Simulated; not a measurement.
# Nickel: parallel and opposed starts

A self-consistent run ends on one state, which hangs on the start. Several orders of Nickel are therefore started and their energies compared.

Calculated with an electronic-structure code; PBEsol; plane-wave spin-polarised DFT, collinear, PAW, self-consistent single point; PAW set soft_1.

This is a report of a sequence of runs, with most program output left out.

### 1. The starting structure

The structure is cubic, space group Fm-3m (No. 225). The conventional cell has a = 3.524 Å, b = 3.524 Å, c = 3.524 Å, α = 90.00°, β = 90.00°, γ = 90.00°. Ni has 12 Ni at 2.49 Å nearest.

### 2. Run 1 (ferro +)

The first start has every moment pointing the same way.

File input.yaml:

```yaml
crystal:
  lattice:
    - [0.0, 1.761935, 1.761935]
    - [1.761935, 0.0, 1.761935]
    - [1.761935, 1.761935, 0.0]
  atoms:
    - { symbol: Ni, position: [0.0, 0.0, 0.0], spin: 1.0 }
magnetization:
  spin_polarized: true
kpoints:
  mp_grid: { grid: [20, 20, 20] }
hamiltonian:
  xc: pbesol
  pseudopotentials: { kind: paw, paw: { folder: soft_1 }, xc_functional: pbe }
scf:
  occupations: { method: fermi_dirac, width: 0.1 }
  lower_state_search: "off"
checkpoint:
  write: ground.run
  compress: false
  write_wavefunctions: false
  write_every: 100000
output:
  write_density: true
  write_potential: true
  elf: true
  volumetric_format: npy
```

Command:

```console
> dft run input.yaml --threads 4 --pin off --max-ram 8192MiB --backend cpu --events-out ev --progress --plain --runs-dir out
```

Wall time 7.3 s (4 threads of AMD EPYC 9R14 (Zen 4), shared host); peak memory 0.37 GiB.

Site moment by atom:

```csv
atom,site moment (μB)
Ni1,0.664
```

The run ends ferromagnetic, with moments up to 0.664 μB.

Spin density in the ac plane of the conventional cell at fractional y = 0.000, with atoms of Ni within 0.2 Å of it.

Values in e/Å³, 14 rows by 14 columns, each cell a mean:
```
1.7 0.9 0.2 0.0 0.0 0.0 0.0 0.0 0.0 0.0 0.0 0.0 0.4 1.2
0.5 0.3 0.1 0.0 0.0 0.0 0.0 0.0 0.0 0.0 0.0 0.0 0.1 0.4
0.0 0.0 0.0 0.0 0.0 0.0 0.0 0.0 0.0 0.0 0.0 0.0 0.0 0.0
0.0 0.0 0.0 0.0 0.0 0.0 0.0 0.0 0.0 0.0 0.0 0.0 0.0 0.0
0.0 0.0 0.0 0.0 0.0 0.1 0.2 0.2 0.1 0.1 0.0 0.0 0.0 0.0
0.0 0.0 0.0 0.0 0.0 0.3 0.9 1.2 0.7 0.1 0.0 0.0 0.0 0.0
0.0 0.0 0.0 0.0 0.0 0.5 1.7 2.5 1.2 0.2 0.0 0.0 0.0 0.0
0.0 0.0 0.0 0.0 0.0 0.4 1.2 1.7 0.9 0.2 0.0 0.0 0.0 0.0
0.0 0.0 0.0 0.0 0.0 0.1 0.4 0.5 0.3 0.1 0.0 0.0 0.0 0.0
0.0 0.0 0.0 0.0 0.0 0.0 0.0 0.0 0.0 0.0 0.0 0.0 0.0 0.0
0.0 0.0 0.0 0.0 0.0 0.0 0.0 0.0 0.0 0.0 0.0 0.0 0.0 0.0
0.2 0.1 0.1 0.0 0.0 0.0 0.0 0.0 0.0 0.0 0.0 0.0 0.1 0.2
1.2 0.7 0.1 0.0 0.0 0.0 0.0 0.0 0.0 0.0 0.0 0.0 0.3 0.9
2.5 1.2 0.2 0.0 0.0 0.0 0.0 0.0 0.0 0.0 0.0 0.0 0.5 1.7
```
Columns run along a (3.5 Å), rows up along c (3.5 Å), edges of the conventional cell, whose origin can differ from the input's. Atoms in or near the plane, at fractional coordinates: Ni at (0.00, 0.00), Ni at (0.50, 0.50).

Valence density in the ac plane of the conventional cell at fractional y = 0.000, with atoms of Ni within 0.2 Å of it. It is the smooth field of the valence electrons, not physical close to the nuclei.

Ten steps, logarithmic in the rise over the least value, from '0' (0 e/Å³) to '9' (54 e/Å³), each cell a mean:
```
97420000000268
65310000000146
32100000000012
10000122110000
00001345421000
00002578741000
00013699852000
00002689742000
00001466531000
00000123210000
21100001000012
54210000000134
87410000000257
98520000001369
```
Columns run along a (3.5 Å), rows up along c (3.5 Å), edges of the conventional cell, whose origin can differ from the input's. Atoms in or near the plane, at fractional coordinates: Ni at (0.00, 0.00), Ni at (0.50, 0.50).

ELF in the ac plane of the conventional cell at fractional y = 0.000, with atoms of Ni within 0.2 Å of it. It is the smooth field of the valence electrons, not physical close to the nuclei.

Ten even steps from '_' (0.17) to '@' (0.95), each cell a mean:
```
@@**::__________________==##
==--____________________..==
____________________________
____________________________
____________::::..__________
__________--**%%++..________
__________==@@@@%%::________
__________==##@@**::________
__________..====--__________
____________________________
____________________________
::..______________________::
%%++..__________________--**
@@%%::__________________==@@
```
Columns run along a (3.5 Å), rows up along c (3.5 Å), edges of the conventional cell, whose origin can differ from the input's. Atoms in or near the plane, at fractional coordinates: Ni at (0.00, 0.00), Ni at (0.50, 0.50).

### 3. Run 2 (antiferro q=(0,1/2,1/2) +−)

Wavevectors q are in fractions of the reciprocal vectors of the first cell as typed.

Opposed moments come next; the k mesh has the same density, so that energies compare.

This order needs a doubled cell of 2 atoms.

input.yaml, the sections that differ from step 2:

```yaml
crystal:
  lattice:
    - [0.0, 1.761935, 1.761935]
    - [3.52387, 0.0, 3.52387]
    - [3.52387, 1.761935, 1.761935]
  atoms:
    - { symbol: Ni, position: [0.0, 0.0, 0.0], spin: 1.0 }
    - { symbol: Ni, position: [0.0, 0.5, 0.0], spin: -1.0 }
kpoints:
  mp_grid: { grid: [20, 10, 20] }
# magnetization, hamiltonian, scf, checkpoint: as in step 2
# output: removed
```

It took 3.5 s on 4 threads; peak memory 0.55 GiB.

The site moment vanishes on all atoms.

The run ends non-magnetic by the rule used here (no moment over 0.15 μB; the largest is 0.000), 33.8 meV an atom above the first run in free energy.

### 4. Run 3 (antiferro q=(0,0,1/2) +−)

The density is converged from the given moments; the state reached depends on that start.

This order needs a doubled cell of 2 atoms.

This run holds the same structure in another cell (b 4.984 → 2.492 Å, c 4.316 → 4.984 Å, α 30.0 → 60.0°, β 54.7 → 60.0°).

input.yaml, the sections that differ from step 3:

```yaml
crystal:
  lattice:
    - [0.0, 1.761935, 1.761935]
    - [1.761935, 0.0, 1.761935]
    - [3.52387, 3.52387, 0.0]
  atoms:
    - { symbol: Ni, position: [0.0, 0.0, 0.0], spin: 1.0 }
    - { symbol: Ni, position: [0.0, 0.0, 0.5], spin: -1.0 }
kpoints:
  mp_grid: { grid: [20, 20, 10] }
# magnetization, hamiltonian, scf, checkpoint: as in step 3
```

The job ended after 3.9 s (4 threads; peak memory 0.56 GiB).

The site moment vanishes on all atoms.

The run ends non-magnetic by the rule used here (no moment over 0.15 μB; the largest is 0.000), 33.8 meV an atom above the first run in free energy.

### 5. Energies of the orders

Lowest of the starts tried; no proof of the ground state; «order kept» is no where a typed moment turned over or fell under 0.15 μB. Ranking, by row:

```csv
typed order,final state,order kept,energy over the lowest (meV an atom),energy (meV a magnetic atom),largest moment (μB),net moment (μB a cell),atoms
ferro +,ferromagnetic,yes,0,0,0.664,0.629,1
"antiferro q=(0,0,1/2) +-",non-magnetic,no,33.77,33.77,0,0,2
"antiferro q=(0,1/2,1/2) +-",non-magnetic,no,33.77,33.77,0,0,2
```

### 6. Summary of results

| Item | Value |
| --- | --- |
| lowest state found | ferromagnetic (typed ferro +) |
| largest site moment in that state | 0.664 μB |
| net moment a cell in that state | 0.63 μB |
| next state | non-magnetic, 33.8 meV a magnetic atom higher |

In words: Of the runs that finished, the ferromagnetic state from the start «ferro +» lies lowest, with moments up to 0.664 μB, 34 meV a magnetic atom below the next, a non-magnetic state. That difference is the free energy gained by forming the moments at this smearing; at zero width it is larger. 2 of 3 starts lost or turned typed moments, so their energies belong to the state reached, not the one typed. These are free energies at a smearing of 0.1 eV; extrapolated to zero width the step to the next state is 50.6 meV a magnetic atom.

Caveats: Only free energies at a smearing of 0.1 eV are compared; with states at the Fermi level the differences shift at zero width. Only 2 distinct collinear end states were compared; further patterns, canted and longer-period orders are not in the ranking. The cell is a database entry; whether it is the phase that this substance takes at low temperature was not checked, so the results belong to this structure alone. The program's own search for lower states was off in the run that this rests on.

[Logs and program files are shortened in this print: banners, set-up blocks, solver, clock and traceback lines can be left out without a mark of their own.]

[Logs are printed without paths, hosts, clocks, repeated set-up lines and the standing remarks that a program may print on its own settings, such as how far it seeks lower states.]

[Hosts, paths, dates, database ids (printed as entryN), source tags and the programs' standing remarks are cut or masked in the printed files.]

[Where a cell is said to come from a database of computed structures, the database is the Materials Project.]
